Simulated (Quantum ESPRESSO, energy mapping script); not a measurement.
# NaFeO2: energy mapping under PBE+U (4.5 eV), QE, GBRV (strain in the xy plane -1 %), part 2 of 2

Aim: the exchange couplings of NaFeO2 from the energies of a few collinear orders, and the ordering temperature that they give.

PBE with U = 4.5 eV on Fe d, ortho-atomic projectors; plane waves, U on orthogonalised atomic orbitals unless named otherwise, collinear spin, no spin–orbit coupling.

So far. Step 3 (Compensated +− start in cell A (8 atoms)): The run ends antiferromagnetic, 96.64 meV a magnetic atom below the parallel order of its cell. Step 4 (Order 3: parallel, cell B of 8 atoms): The run ends ferromagnetic. For each magnetic atom its energy differs from the parallel run of the first cell by -0.01 meV, an error that one common reference would have brought in.

The database entry behind the starting cell differs from later determinations by our own check (an axis about 1.0 % short against later determinations), so it need not match the best structure at ambient conditions.

## Step 5: Order 4: compensated +−, cell B of 8 atoms

Level of this step: PBE with U = 4.5 eV on Fe d, ortho-atomic projectors, GBRV potentials (Quantum ESPRESSO).

This order reverses 4 of the 6 neighbours at 2.99 Å and 2 of the 6 neighbours at 5.58 Å, counted for an average magnetic atom.

Contents of pw.in:

```
&control
  calculation = 'scf'
  prefix = 'pw'
  outdir = './tmp/'
  pseudo_dir = './pseudo/'
  verbosity = 'low'
/
&system
  ibrav = 0
  nat = 8
  ntyp = 4
  ecutwfc = 45
  ecutrho = 360
  nbnd = 50
  occupations = 'smearing'
  smearing = 'fd'
  degauss = 0.00367493
  nspin = 2
  starting_magnetization(1) = 0.2500
  starting_magnetization(2) = -0.2500
/
&electrons
  conv_thr = 2.0e-08
  electron_maxstep = 120
  mixing_beta = 0.3
  mixing_mode = 'plain'
/
ATOMIC_SPECIES
  Fe1 55.8450 Fe.upf
  Fe2 55.8450 Fe.upf
  Na 22.9898 Na.upf
  O 15.9990 O.upf
CELL_PARAMETERS angstrom
  -2.98855037 0.00000000 0.00000000
  0.00000000 5.17632108 0.00000000
  1.49427518 -0.86272018 -5.31135646
ATOMIC_POSITIONS crystal
  Fe1 0.25000000 0.75000000 0.50000000
  Fe2 0.75000000 0.25000000 0.50000000
  Na 0.00000000 0.00000000 0.00000000
  Na 0.50000000 0.50000000 0.00000000
  O 0.83300000 0.61100000 0.66600000
  O 0.33300000 0.11100000 0.66600000
  O 0.66700000 0.88900000 0.33400000
  O 0.16700000 0.38900000 0.33400000
K_POINTS automatic
  7 4 7 0 0 0
HUBBARD {ortho-atomic}
U Fe1-3d 4.5
U Fe2-3d 4.5
```

Started as:

```console
$ OMP_NUM_THREADS=1 mpirun -n 8 pw.x -nk 8 -in pw.in > pw.out
```

The log of the run:

```text
[banner, memory and clock lines left out]
Program PWSCF v.7.5 starts
[...]
unit-cell volume          =     554.4774 (a.u.)^3
     number of atoms/cell      =            8
[...]
number of electrons       =        74.00
     number of Kohn-Sham states=           50
     kinetic-energy cutoff     =      45.0000  Ry
     charge density cutoff     =     360.0000  Ry
[...]
The total energy is F=E-TS. E is the sum of the following terms:
     one-electron contribution =    -522.86860531 Ry
     hartree contribution      =     296.39003888 Ry
     xc contribution           =    -117.24745842 Ry
     ewald contribution        =    -476.93972886 Ry
     Hubbard energy            =       0.21450537 Ry
     total magnetization       =    -0.00 Bohr mag/cell
     absolute magnetization    =     8.95 Bohr mag/cell
     convergence has been achieved in  12 iterations
[key lines of the parts left out:]
!    total energy              =    -820.45124835 Ry
the Fermi energy is    11.0267 ev
```

Wall time 50 s (8 MPI ranks of Intel Xeon Platinum 8559C (Emerald Rapids), shared host); peak memory 1.3 GiB.

The run ends antiferromagnetic, 97.39 meV a magnetic atom below the parallel order of its cell.

## Step 6: Parallel start in cell C (8 atoms)

The parallel order again, as the reference for this cell.

This run holds the same structure in another cell (b 5.176 → 2.989 Å, c 5.585 → 10.762 Å, α 98.9 → 82.0°, β 105.5 → 82.0°, γ 90.0 → 60.0°).

Contents of pw.in:

```
&control
  calculation = 'scf'
  prefix = 'pw'
  outdir = './tmp/'
  pseudo_dir = './pseudo/'
  verbosity = 'low'
/
&system
  ibrav = 0
  nat = 8
  ntyp = 3
  ecutwfc = 45
  ecutrho = 360
  nbnd = 55
  occupations = 'smearing'
  smearing = 'fd'
  degauss = 0.00367493
  nspin = 2
  starting_magnetization(1) = 0.2500
/
&electrons
  conv_thr = 2.0e-08
  electron_maxstep = 120
  mixing_beta = 0.3
  mixing_mode = 'plain'
/
ATOMIC_SPECIES
  Fe 55.8450 Fe.upf
  Na 22.9898 Na.upf
  O 15.9990 O.upf
CELL_PARAMETERS angstrom
  1.49427518 -2.58816054 0.00000000
  2.98855037 0.00000000 0.00000000
  1.49427518 -0.86272018 10.62271293
ATOMIC_POSITIONS crystal
  Fe 0.75000000 0.75000000 0.75000000
  Fe 0.25000000 0.25000000 0.25000000
  Na 0.00000000 0.00000000 0.00000000
  Na 0.50000000 0.50000000 0.50000000
  O 0.61100000 0.61100000 0.16700000
  O 0.11100000 0.11100000 0.66700000
  O 0.88900000 0.88900000 0.33300000
  O 0.38900000 0.38900000 0.83300000
K_POINTS automatic
  8 8 8 0 0 0
HUBBARD {ortho-atomic}
U Fe-3d 4.5
```

The log of the run:

```text
[banner, memory and clock lines left out]
Program PWSCF v.7.5 starts
[...]
unit-cell volume          =     554.4774 (a.u.)^3
     number of atoms/cell      =            8
[...]
number of electrons       =        74.00
     number of Kohn-Sham states=           55
     kinetic-energy cutoff     =      45.0000  Ry
     charge density cutoff     =     360.0000  Ry
[...]
The total energy is F=E-TS. E is the sum of the following terms:
     one-electron contribution =    -522.67938165 Ry
     hartree contribution      =     296.27423262 Ry
     xc contribution           =    -117.29180519 Ry
     ewald contribution        =    -476.93972860 Ry
     Hubbard energy            =       0.19974515 Ry
     total magnetization       =    10.00 Bohr mag/cell
     absolute magnetization    =    10.00 Bohr mag/cell
     convergence has been achieved in  11 iterations
[key lines of the parts left out:]
!    total energy              =    -820.43693768 Ry
the Fermi energy is    10.9573 ev
```

Elapsed: 51 s, on 8 MPI ranks; peak memory 1.4 GiB.

The run ends ferromagnetic. For each magnetic atom its energy differs from the parallel run of the first cell by -0.05 meV, an error that one common reference would have brought in.

## Step 7: Run 6 (compensated +−; cell C, 8 atoms)

This order reverses 0 of the 6 neighbours at 2.99 Å and 6 of the 6 neighbours at 5.58 Å, counted for an average magnetic atom.

pw.in: that of step 6 with these lines changed.

```diff
@@ -10,6 +10,6 @@
   nat = 8
-  ntyp = 3
+  ntyp = 4
   ecutwfc = 45
   ecutrho = 360
-  nbnd = 55
+  nbnd = 50
   occupations = 'smearing'
@@ -19,2 +19,3 @@
   starting_magnetization(1) = 0.2500
+  starting_magnetization(2) = -0.2500
 /
@@ -27,3 +28,4 @@
 ATOMIC_SPECIES
-  Fe 55.8450 Fe.upf
+  Fe1 55.8450 Fe.upf
+  Fe2 55.8450 Fe.upf
   Na 22.9898 Na.upf
@@ -35,4 +37,4 @@
 ATOMIC_POSITIONS crystal
-  Fe 0.75000000 0.75000000 0.75000000
-  Fe 0.25000000 0.25000000 0.25000000
+  Fe1 0.75000000 0.75000000 0.75000000
+  Fe2 0.25000000 0.25000000 0.25000000
   Na 0.00000000 0.00000000 0.00000000
@@ -46,2 +48,3 @@
 HUBBARD {ortho-atomic}
-U Fe-3d 4.5
+U Fe1-3d 4.5
+U Fe2-3d 4.5
```

The log of the run:

```text
[banner, memory and clock lines left out]
Program PWSCF v.7.5 starts
[...]
unit-cell volume          =     554.4774 (a.u.)^3
     number of atoms/cell      =            8
[...]
number of electrons       =        74.00
     number of Kohn-Sham states=           50
     kinetic-energy cutoff     =      45.0000  Ry
     charge density cutoff     =     360.0000  Ry
[...]
The total energy is F=E-TS. E is the sum of the following terms:
     one-electron contribution =    -522.67709488 Ry
     hartree contribution      =     296.27040054 Ry
     xc contribution           =    -117.29065096 Ry
     ewald contribution        =    -476.93972860 Ry
     Hubbard energy            =       0.19991248 Ry
     total magnetization       =    -0.00 Bohr mag/cell
     absolute magnetization    =     9.98 Bohr mag/cell
     convergence has been achieved in  11 iterations
[key lines of the parts left out:]
!    total energy              =    -820.43716142 Ry
the Fermi energy is    10.9627 ev
```

Elapsed: 58 s, on 8 MPI ranks; peak memory 1.4 GiB.

The run ends antiferromagnetic, 1.52 meV a magnetic atom below the parallel order of its cell.

## Step 8: The fit

Each energy difference is a sum of couplings weighted by the pairs that the order reverses. A few near shells are fitted to the differences by least squares. Energies are those extrapolated to zero occupation width, not the free energies F.

The orders side by side; each is measured from the parallel order in the same cell and on the same mesh:

| order | atoms | energy (meV a magnetic atom) | moments (μB) | moments kept as typed | opposed neighbours at 2.99, 5.58 Å |
| --- | --- | --- | --- | --- | --- |
| parallel in cell A | 8 | 0.00 | 3.92 | yes | 0, 0 |
| compensated +− in cell A | 8 | -96.64 | 3.87 | yes | 4, 4 |
| parallel in cell B | 8 | 0.00 | 3.92 | yes | 0, 0 |
| compensated +− in cell B | 8 | -97.39 | 3.87 | yes | 4, 2 |
| parallel in cell C | 8 | 0.00 | 3.93 | yes | 0, 0 |
| compensated +− in cell C | 8 | -1.52 | 3.92 | yes | 0, 6 |

Fitted to E = −Σ J e·e over ordered pairs of unit vectors (J > 0 favours parallel moments):

| pair | distance (Å) | neighbours | J (meV) |
| --- | --- | --- | --- |
| Fe–Fe | 2.99 | 6 | -12.0 |
| Fe–Fe | 5.58 | 6 | -0.110 |

These orders cannot tell some unfitted shells from fitted ones: the value at 2.99 Å holds J(2.99) + J(5.18) + 2 J(7.91) and the value at 5.58 Å holds J(5.58) + 2 J(7.00); other unfitted shells add to the values wholly or in part. No temperature is drawn.

Adding the shell at 6.33 Å gives -12, -0.048 and -0.079 meV, an exact solve that tests nothing.

The script's first fit took in one more shell; these couplings were computed anew from the same energies.

Limits of this fit: it ranks the two lowest orders otherwise than their energies do.

## Step 9: Comparison

The first set of orders, under PBE+U (4.5 eV), QE, GBRV, strain in the xy plane +0 %, took 38 min of CPU time summed over its finished orders (seed run apart), these 37 min.

| quantity | this set | first set |
| --- | --- | --- |
| J at 2.99 Å (3.02 Å in the first set), meV | -12.0 | -11.3 |
| J at 5.58 Å, meV | -0.110 | -0.103 |

The coupling that led in the first set goes from -11.3 to -12.0 meV.

## Step 10: Summary of results

```yaml
lowest_order_tried: compensated +− in cell B
largest_fitted_value_a_combination_of_shells_fe_fe_at_2p99_a: -12.0 meV
```

Of the orders tried, NaFeO2 (strain in the xy plane -1 %) prefers the order “compensated +− in cell B” under PBE+U (4.5 eV), QE, GBRV, with 4 of 6 neighbours at 2.99 Å and 2 of 6 neighbours at 5.58 Å opposed. Orders that were not tried, spirals among them, may lie lower. The largest fitted value is -12 meV, at 2.99 Å. It is a combination of shells that these orders cannot split, so neither its size nor its sign can be laid on that pair alone. The orders also reverse pairs at 5.18 and 6.33 Å, which are not fitted, so the fitted values hold their part too. No fitted order reverses the pairs at 5.98 Å, so their coupling is unknown and is set to zero in the model. With 3 differences for 2 couplings the fit misses by 0.60 meV at most, a small part of the spread. Taking in the shell at 6.33 Å as well gives -12, -0.048 and -0.079 meV. The shorter fit, which has an equation to spare, is the one used. In the fitted orders moments change by up to 1.4 % against the parallel run of the same cell, so their size stays put. With a near shell that the orders cannot separate, no temperature is given.

[Logs and program files are shortened in this print: banners, set-up blocks, solver, clock and traceback lines can be left out without a mark of their own.]

[Logs are printed without paths, hosts, clocks, repeated set-up lines and the standing remarks that a program may print on its own settings, such as how far it seeks lower states.]

[Hosts, paths, dates, database ids (printed as entryN), source tags and the programs' standing remarks are cut or masked in the printed files.]

[Where a cell is said to come from a database of computed structures, the database is the Materials Project.]
